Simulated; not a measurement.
# HfPbO3 (Pm-3m): a soft mode frozen in, part 2 of 3

Which phase does HfPbO3 (Pm-3m) fall into along its unstable mode, and how much energy does it gain?

DFT PBEsol, scalar-relativistic, plane waves, PAW; PAW set soft_1.

So far. Step 4 (The mode frozen in, largest atomic shift 0.32 Å): The run ends at a pressure of 0.45 GPa, with forces up to 0.69 eV/Å. Step 5 (Energy along the mode, all amplitudes (two of the runs …): The lowest of the steps tried is at 0.32 Å, 23.9 meV/atom below the parent; the bottom of the well need not coincide with a step.

**6. Relaxing from the distorted cell**

Starting from the lowest point found, all atoms and the cell are let go, so that strain and other modes of the same symmetry can join in.

Contents of input.yaml:

```yaml
crystal:
  lattice:
    - [4.1192472419, 0.0, 0.0]
    - [0.0, 4.1192472419, 0.0]
    - [0.0, 0.0, 4.1192472419]
  atoms:
    - { symbol: Hf, position: [0.4931818377, 0.5068181623, 0.5068181623] }
    - { symbol: Pb, position: [0.015774081, -0.015774081, -0.015774081] }
    - { symbol: O, position: [-0.0235157011, 0.5523537517, 0.5523537517] }
    - { symbol: O, position: [0.4476462483, 0.0235157011, 0.5523537517] }
    - { symbol: O, position: [0.4476462483, 0.5523537517, 0.0235157011] }
kpoints:
  mp_grid: { grid: [12, 12, 12] }
hamiltonian:
  xc: pbesol
  pseudopotentials: { kind: paw, paw: { folder: soft_1 }, xc_functional: pbe }
scf:
  occupations: { method: fixed }
output:
  forces: true
  stress: true
  eigenvalues: true
  write_density: true
  write_potential: true
  elf: true
  volumetric_format: npy
relax:
  adjacent_minimum: "off"
  f_tol: 0.002
  max_steps: 120
  cell: { stress_tol: 0.03 }
```

Started as:

```console
$ dft run input.yaml --threads 4 --pin off --max-ram 10240MiB --backend cpu --events-out ev --progress --plain --runs-dir out
```

Numbers of over 12 decimals in the logs are rounded to 6 here.

Output:

```text
[...]
Crystal: 5 atoms, lattice volume = 69.896 Å³
Basis set: ecut = 420 eV, 1357 PW (Γ), exchange–correlation on 60×60×60 points (8 copies of the dense FFT grid, shifted against one another)
Bands: 35, of which v1, the nominal top of the filled ones, is band 29 counted from 1 (28 counted from 0)
Symmetry: 6 space group operations
[...]
k-points: 189 of 1728 (time reversal used)
[...]
SCF iter   1: F=—  HF=-29046.967442 eV  |F-HF|=—  |Δ(HF+E_count)|=         —  Δρ=9.29e-2  dr2=9.22e0  ethr=3.10e-3  ⟨swp⟩=4.7  Hψ=21007  notcnv=0  defer=596
[...]
SCF iter  10: F=-29043.590562 eV  HF=-29043.590562 eV  |F-HF|=7.60e-10  |Δ(HF+E_count)|=   4.99e-8  Δρ=4.42e-6  dr2=1.54e-8  ethr=1.72e-10  ⟨swp⟩=16.4  Hψ=56083  notcnv=0
SCF 1 converged in 10 iterations: F = -29043.590562 eV  dr2 = 1.54e-8
  Residual-converged pass: ⟨swp⟩=1.0  Hψ=7377  notcnv=0  max |occ|·‖R‖ = 7.1e-9 eV (tolerance 1.0e-8 eV)  dr2=1.54e-8  dr2_onsite=2.46e-9  max |Δocc| = 0.0e0
[...]
relax step   1: F+E_penalty+E_count = -29043.59056189 eV  Δ(F+E_penalty+E_count) = +0.000e0 eV  max|allowed force component| = 4.010e-1 eV/Å  Δτ_max = 0.0000 Å  P = +0.454 GPa  Ω = 69.896 Å³  (10 SCF iters, dr2 threshold 1.00e-7 eV, accepted)
Crystal: 5 atoms, lattice volume = 71.771 Å³
Basis set: ecut = 420 eV, 1371 PW (Γ), exchange–correlation on 60×60×60 points (8 copies of the dense FFT grid, shifted against one another)
[...]
iter 1 solved again at ethr=5.59e-4 eV; its pass at ethr=3.10e-3 eV (dr2=3.24e-1 eV) is discarded
[...]
SCF iter   8: F=-29043.612011 eV  HF=-29043.612012 eV  |F-HF|=1.89e-7  |Δ(HF+E_count)|=   7.67e-7  Δρ=1.20e-5  dr2=9.40e-8  ethr=8.62e-10  ⟨swp⟩=10.6  Hψ=60808  notcnv=0
SCF 2 converged in 8 iterations: F = -29043.612011 eV  dr2 = 9.40e-8
relax step   2: F+E_penalty+E_count = -29043.61201134 eV  Δ(F+E_penalty+E_count) = -2.145e-2 eV  max|allowed force component| = 3.679e-1 eV/Å  Δτ_max = 0.1949 Å  P = +0.700 GPa  Ω = 71.771 Å³  energy of the carried Pulay correction = -4.374e-3 eV  (8 SCF iters, dr2 threshold 5.00e-7 eV, accepted)
Crystal: 5 atoms, lattice volume = 71.259 Å³
Basis set: ecut = 420 eV, 1359 PW (Γ), exchange–correlation on 60×60×60 points (8 copies of the dense FFT grid, shifted against one another)
[...]
SCF iter   7: F=-29043.653362 eV  HF=-29043.653362 eV  |F-HF|=2.36e-8  |Δ(HF+E_count)|=   9.97e-7  Δρ=1.58e-5  dr2=1.57e-7  ethr=8.62e-10  ⟨swp⟩=14.8  Hψ=68121  notcnv=0
SCF 3 converged in 7 iterations: F = -29043.653362 eV  dr2 = 1.57e-7
relax step   3: F+E_penalty+E_count = -29043.65336192 eV  Δ(F+E_penalty+E_count) = -4.135e-2 eV  max|allowed force component| = 6.126e-2 eV/Å  Δτ_max = 0.0783 Å  P = -0.360 GPa  Ω = 71.259 Å³  energy of the carried Pulay correction = -3.190e-3 eV  (7 SCF iters, dr2 threshold 5.00e-7 eV, accepted)
[...]
relax step   4: F+E_penalty+E_count = -29043.65481200 eV  Δ(F+E_penalty+E_count) = -1.450e-3 eV  max|allowed force component| = 3.553e-2 eV/Å  Δτ_max = 0.0062 Å  P = -0.021 GPa  Ω = 71.174 Å³  energy of the carried Pulay correction = -2.994e-3 eV  (5 SCF iters, dr2 threshold 5.00e-7 eV, accepted)
[...]
relax step   5: F+E_penalty+E_count = -29043.65482637 eV  Δ(F+E_penalty+E_count) = -1.437e-5 eV  max|allowed force component| = 7.361e-3 eV/Å  Δτ_max = 0.0061 Å  P = -0.168 GPa  Ω = 71.268 Å³  energy of the carried Pulay correction = -3.211e-3 eV  (6 SCF iters, dr2 threshold 7.89e-8 eV, accepted)
[...]
relax step   6: F+E_penalty+E_count = -29043.65512004 eV  Δ(F+E_penalty+E_count) = -2.937e-4 eV  max|allowed force component| = 5.179e-3 eV/Å  Δτ_max = 0.0019 Å  P = +0.084 GPa  Ω = 71.160 Å³  energy of the carried Pulay correction = -2.961e-3 eV  (6 SCF iters, dr2 threshold 8.99e-8 eV, accepted)
[...]
relax step   7: F+E_penalty+E_count = -29043.65507027 eV  Δ(F+E_penalty+E_count) = +4.977e-5 eV  max|allowed force component| = 2.790e-4 eV/Å  Δτ_max = 0.0010 Å  P = -0.001 GPa  Ω = 71.190 Å³  energy of the carried Pulay correction = -3.031e-3 eV  (5 SCF iters, dr2 threshold 2.05e-8 eV, accepted)
[...]
relax step   8: F+E_penalty+E_count = -29043.65853809 eV  Δ(F+E_penalty+E_count) = -3.468e-3 eV  max|allowed force component| = 2.880e-4 eV/Å  Δτ_max = 0.0000 Å  P = +0.085 GPa  Ω = 71.190 Å³  stress off target by 1.35e-1 GPa  SCF on the basis re-selected at this cell (its energy is not comparable with the rows above)  (7 SCF iters)
[...]
relax step   9: F+E_penalty+E_count = -29043.65846116 eV  Δ(F+E_penalty+E_count) = +7.693e-5 eV  max|allowed force component| = 2.958e-4 eV/Å  Δτ_max = 0.0009 Å  P = +0.008 GPa  Ω = 71.232 Å³  energy of the carried Pulay correction = -9.589e-5 eV  (4 SCF iters, dr2 threshold 4.53e-8 eV, accepted)
[...]
SCF iter   7: F=-29043.658547 eV  HF=-29043.658547 eV  |F-HF|=0.00e0  |Δ(HF+E_count)|=  2.18e-11  Δρ=7.36e-8  dr2=3.19e-12  ethr=1.00e-12  ⟨swp⟩=11.6  Hψ=41670  notcnv=0
SCF 10 converged in 7 iterations: F = -29043.658547 eV  dr2 = 3.19e-12
relax step  10: F+E_penalty+E_count = -29043.65854740 eV  Δ(F+E_penalty+E_count) = -8.624e-5 eV  max|allowed force component| = 4.793e-4 eV/Å  Δτ_max = 0.0000 Å  P = +0.009 GPa  Ω = 71.232 Å³  stress off target by 1.63e-2 GPa  SCF on the basis re-selected at this cell (its energy is not comparable with the rows above)  (7 SCF iters)
[...]
SCF converged after 7 iterations
Free energy (F): -29043.658547 eV
[...]
Internal energy: -29043.658547 eV  (E = F + TS)
E sigma→0 (E₀):  -29043.658547 eV
Fermi energy:    10.693409 eV
[...]
--- Forces (eV/Å), atoms counted from 1 ---
  atom   1  Hf    -0.00047923     0.00047923     0.00047923
  atom   2  Pb     0.00031423    -0.00031423    -0.00031423
  atom   3  O      0.00001777    -0.00007381    -0.00007381
  atom   4  O      0.00007381    -0.00001777    -0.00007381
  atom   5  O      0.00007381    -0.00007381    -0.00001777
  max |Σ_I F_I| component: 3.80e-7 eV/Å
--- Stress (GPa, compression-positive) ---
        0.009092      -0.003582      -0.003582
       -0.003582       0.009092       0.003582
       -0.003582       0.003582       0.009092
  P = ⅓ Tr σ = 0.0091 GPa (0.091 kbar)
--- Band table (eV; the first three rows and the last of 189) ---
  k-point 0: bands = [... 25 lower, 9.6305, 9.6554, 9.9734, 9.9734, 14.9526, 14.9526, 15.3179, 16.8310, ... 2 higher]
  k-point 1: bands = [... 25 lower, 9.5851, 9.6048, 9.9464, 9.9715, 14.9682, 15.0764, 15.3399, 16.6130, ... 2 higher]
  k-point 2: bands = [... 25 lower, 9.4790, 9.4963, 9.8886, 9.9729, 15.0237, 15.3947, 15.4509, 16.0285, ... 2 higher]
  k-point 188: bands = [... 25 lower, 7.4886, 10.3609, 10.3609, 10.5538, 16.9299, 16.9299, 17.1716, 17.9045, ... 2 higher]
--- Relaxed structure (8 steps of the walk, 8 accepted, 2 SCFs on fresh bases) ---
  F+E_penalty+E_count = -29043.65854740 eV   max|allowed force component| = 4.793e-4 eV/Å   (the final SCF, on the basis selected at the relaxed cell)
  cell:  # Å, volume = 71.2315 Å³
    - [4.145419, -0.020936, -0.020936]
    - [-0.020936, 4.145419, 0.020936]
    - [-0.020936, 0.020936, 4.145419]
  atoms:
    - { symbol: Hf, position: [0.484367, 0.515633, 0.515633] }
    - { symbol: Pb, position: [0.033764, -0.033764, -0.033764] }
    - { symbol: O, position: [-0.029841, 0.553778, 0.553778] }
    - { symbol: O, position: [0.446222, 0.029841, 0.553778] }
    - { symbol: O, position: [0.446222, 0.553778, 0.029841] }
```

Wall time 2.8 min (4 threads of Arm Neoverse V1, shared host); peak memory 0.67 GiB; 11 min of CPU time.

The steps of the relaxation:

| step | energy less that of the first step (eV) | largest force component (eV/Å) | pressure (GPa) | volume (Å³) |
| --- | --- | --- | --- | --- |
| 1 | 0.0000 | 0.4010 | 0.45 | 69.90 |
| 2 | -0.0214 | 0.3679 | 0.70 | 71.77 |
| 3 | -0.0628 | 0.0613 | -0.36 | 71.26 |
| 4 | -0.0642 | 0.0355 | -0.02 | 71.17 |
| 5 | -0.0643 | 0.0074 | -0.17 | 71.27 |
| 6 | -0.0646 | 0.0052 | 0.08 | 71.16 |
| 7 | -0.0645 | 0.0003 | 0.00 | 71.19 |
| 8* | -0.0680 | 0.0003 | 0.08 | 71.19 |
| 9 | -0.0679 | 0.0003 | 0.01 | 71.23 |
| 10* | -0.0680 | 0.0005 | 0.01 | 71.23 |

Relaxation steps marked * repeat the geometry before them on a plane-wave basis chosen anew for their cell, so energy and pressure can jump there.

Forces are held to the 6 operations that the run works with; a distortion that breaks them can't arise in this run.

| conventional cell, symmetrised | before | after | change |
| --- | --- | --- | --- |
| a (Å) | 5.825 | 5.833 | +0.1 % |
| b (Å) | 5.825 | 5.833 | +0.1 % |
| c (Å) | 7.135 | 7.253 | +1.7 % |
| volume (Å³/atom) | 13.98 | 14.25 | +1.9 % |

The atoms that moved most (Å, as changes of fractional coordinates times the final cell):

| atom | dx | dy | dz | length |
| --- | --- | --- | --- | --- |
| Pb2 | 0.075 | -0.075 | -0.075 | 0.130 |
| Hf1 | -0.037 | 0.037 | 0.037 | 0.064 |
| O5 | -0.006 | 0.006 | 0.026 | 0.028 |
| O4 | -0.006 | 0.026 | 0.006 | 0.028 |
| O3 | -0.026 | 0.006 | 0.006 | 0.028 |

Final coordinates:

```cif
data_structure
_symmetry_space_group_name_H-M 'P 1'
_symmetry_Int_Tables_number 1
_cell_length_a 4.1455
_cell_length_b 4.1455
_cell_length_c 4.1455
_cell_angle_alpha 89.420
_cell_angle_beta 90.580
_cell_angle_gamma 90.580
_cell_volume 71.23
loop_
_atom_site_label
_atom_site_type_symbol
_atom_site_fract_x
_atom_site_fract_y
_atom_site_fract_z
_atom_site_occupancy
Hf1 Hf 0.48437 0.51563 0.51563 1
Pb2 Pb 0.03376 0.96624 0.96624 1
O3 O 0.97016 0.55378 0.55378 1
O4 O 0.44622 0.02984 0.55378 1
O5 O 0.44622 0.55378 0.02984 1
```

This step gave:

| Property | Result |
| --- | --- |
| pressure | 0.009092 GPa |
| gap on the k-mesh | 2.975 eV |
| volume per atom | 14.25 Å³ |

Electrostatic potential energy in the ac plane at fractional y = 0.516, with atoms of Hf and O within 0.2 Å of it. With pseudopotentials it is smooth inside the atoms' cores, unlike the true potential.

Values in eV, 14 rows by 14 columns, each cell a mean:
```
 15  15  16  15   4 -15 -23 -18   3  14  16  16  15  15
 16  16  15  15  12   4  -3   1  11  14  15  16  16  16
 15  15  15  14  11   8   5   5   7  10  13  15  15  15
  7  13  14  11   5  -1  -8  -8  -3   3  10  13  12   7
-20  -6  11   7  -5 -17 -21 -21 -19  -9   5   8 -10 -21
-26 -18   6   4 -13 -21 -15 -14 -21 -17   1   2 -21 -26
-25 -17   6   2 -16 -20  -8  -6 -18 -19  -1   2 -21 -26
-16  -2  10   4 -13 -21 -15 -14 -21 -17   1   8  -7 -18
 11  14  12   8  -4 -15 -21 -21 -17  -6   6  12  13  10
 16  15  14  11   5  -1  -8  -8  -3   4  10  13  15  16
 16  16  15  14  11   7   3   4   9  11  14  15  16  16
 16  16  16  15  10  -5 -15 -10   8  14  15  16  16  16
 15  15  16  15  -3 -22 -26 -25  -5  13  16  16  16  15
 15  15  16  15  -6 -24 -26 -26  -8  13  16  16  16  15
```
Columns run along a (4.1 Å; values clipped at the 3rd and 97th percentile), rows up along c (4.1 Å). Atoms in or near the plane, at fractional coordinates: Hf at (0.48, 0.52), O at (0.97, 0.55), O at (0.45, 0.03).

ELF in the ac plane at fractional y = 0.516, with atoms of Hf and O within 0.2 Å of it. It is the smooth field of the valence electrons, not physical close to the nuclei.

Ten even steps from '_' (0.02) to '@' (0.85), each cell a mean:
```
____..++@@@@%%@@@@##::______
..____::##%%@@%%##==..__....
++--..__::----::..____::++**
%%##--..__::====::....++%%%%
%%@@**..--**@@@@##==::##@@%%
**@@##::++@@@@@@@@**::##%%**
##@@**::**@@@@@@@@##::##@@**
@@@@++..**@@@@@@@@**::**@@@@
%%##--__::++%%%%**--..==%%%%
++--..__..::----::..__..==++
..____::==++++++==::____....
____..++%%@@@@@@%%**::______
____::**@@%%**%%@@%%--______
____::**@@%%++##@@%%--______
```
Columns run along a (4.1 Å), rows up along c (4.1 Å). Atoms in or near the plane, at fractional coordinates: Hf at (0.48, 0.52), O at (0.97, 0.55), O at (0.45, 0.03).

Valence density in the ac plane at fractional y = 0.516, with atoms of Hf and O within 0.2 Å of it. It is the smooth field of the valence electrons, not physical close to the nuclei.

Values in e/Å³, 14 rows by 14 columns, each cell a mean:
```
 0  0  0  0  1  3  4  3  1  0  0  0  0  0
 0  0  0  0  1  1  2  1  1  0  0  0  0  0
 0  0  0  0  0  0  1  1  0  0  0  0  0  0
 1  1  0  0  0  1  1  1  1  0  0  0  1  1
 3  2  1  0  1  3  7  8  4  1  0  1  2  3
 6  3  1  1  2  8 26 29 11  3  1  1  4  6
 5  3  1  1  3 13 43 48 18  4  1  1  3  6
 3  1  1  0  2  8 26 29 11  3  1  1  2  3
 1  0  0  0  1  2  5  5  2  1  0  0  1  1
 0  0  0  0  0  1  1  1  1  0  0  0  0  0
 0  0  0  0  0  1  1  1  0  0  0  0  0  0
 0  0  0  0  1  2  3  2  1  0  0  0  0  0
 0  0  0  0  2  4  6  5  2  1  0  0  0  0
 0  0  0  0  2  5  7  5  2  1  0  0  0  0
```
Columns run along a (4.1 Å), rows up along c (4.1 Å). Atoms in or near the plane, at fractional coordinates: Hf at (0.48, 0.52), O at (0.97, 0.55), O at (0.45, 0.03).

The distorted start has space group R3m; the relaxation ends in R3m.

**7. The new phase in its own primitive cell**

The relaxed structure is symmetrised, reduced to its primitive cell and relaxed tightly, as its phonons need.

Contents of input.yaml:

```yaml
crystal:
  lattice:
    - [2.9164501722, 1.683813292, 2.4175331116]
    - [-2.9164501722, 1.683813292, 2.4175331116]
    - [0.0, -3.3676265839, 2.4175331116]
  atoms:
    - { symbol: Hf, position: [0.4843668218, 0.4843668218, 0.4843668218] }
    - { symbol: Pb, position: [0.0337639856, 0.0337639856, 0.0337639856] }
    - { symbol: O, position: [0.4462215095, 0.4462215095, 0.9701588877] }
    - { symbol: O, position: [0.9701588877, 0.4462215095, 0.4462215095] }
    - { symbol: O, position: [0.4462215095, 0.9701588877, 0.4462215095] }
kpoints:
  mp_grid: { grid: [6, 6, 6] }
hamiltonian:
  xc: pbesol
  pseudopotentials: { kind: paw, paw: { folder: soft_1 }, xc_functional: pbe }
scf:
  occupations: { method: fixed }
output:
  forces: true
  stress: true
  eigenvalues: true
relax:
  adjacent_minimum: "off"
  f_tol: 0.001
  max_steps: 60
  cell: { stress_tol: 0.01 }
```

Output:

```text
[...]
Crystal: 5 atoms, lattice volume = 71.232 Å³
Basis set: ecut = 420 eV, 1359 PW (Γ), exchange–correlation on 60×60×60 points (8 copies of the dense FFT grid, shifted against one another)
Bands: 35, of which v1, the nominal top of the filled ones, is band 29 counted from 1 (28 counted from 0)
Symmetry: 6 space group operations
[...]
k-points: 32 of 216 (time reversal used)
[...]
cell:  # Å, volume = 71.2392 Å³
    - [2.916361, 1.683762, 2.417940]
    - [-2.916361, 1.683762, 2.417940]
    - [0, -3.367524, 2.417940]
  atoms:
    - { symbol: Hf, position: [0.484340, 0.484340, 0.484340] }
    - { symbol: Pb, position: [0.033818, 0.033818, 0.033818] }
    - { symbol: O, position: [0.446218, 0.446218, 0.970138] }
    - { symbol: O, position: [0.970138, 0.446218, 0.446218] }
    - { symbol: O, position: [0.446218, 0.970138, 0.446218] }
[key lines of the parts left out:]
SCF converged after 6 iterations
Free energy (F): -29043.658592 eV
Fermi energy:    10.691578 eV
P = ⅓ Tr σ = -0.0004 GPa (-0.004 kbar)
```

It took 8.5 s on 4 threads; peak memory 0.41 GiB; 32 s of CPU time.

Little changed from the start: no atom moved by 0.005 Å and no cell edge by 0.1 %.

Numbers from this step:

| Property | Result |
| --- | --- |
| pressure | -4.38e-4 GPa |
| gap on the k-mesh | 2.976 eV |
| direct gap on mesh | 2.976 eV |

The largest force component left is 0.59 meV/Å and the pressure is 0.000 GPa, within the tolerances set. The cell now holds 14.25 Å³/atom.

(Continued in part 3 of 3.)

[Logs are printed without paths, hosts, clocks, repeated set-up lines and the standing remarks that a program may print on its own settings, such as how far it seeks lower states.]

[Hosts, paths, dates, database ids (printed as entryN), source tags and the programs' standing remarks are cut or masked in the printed files.]
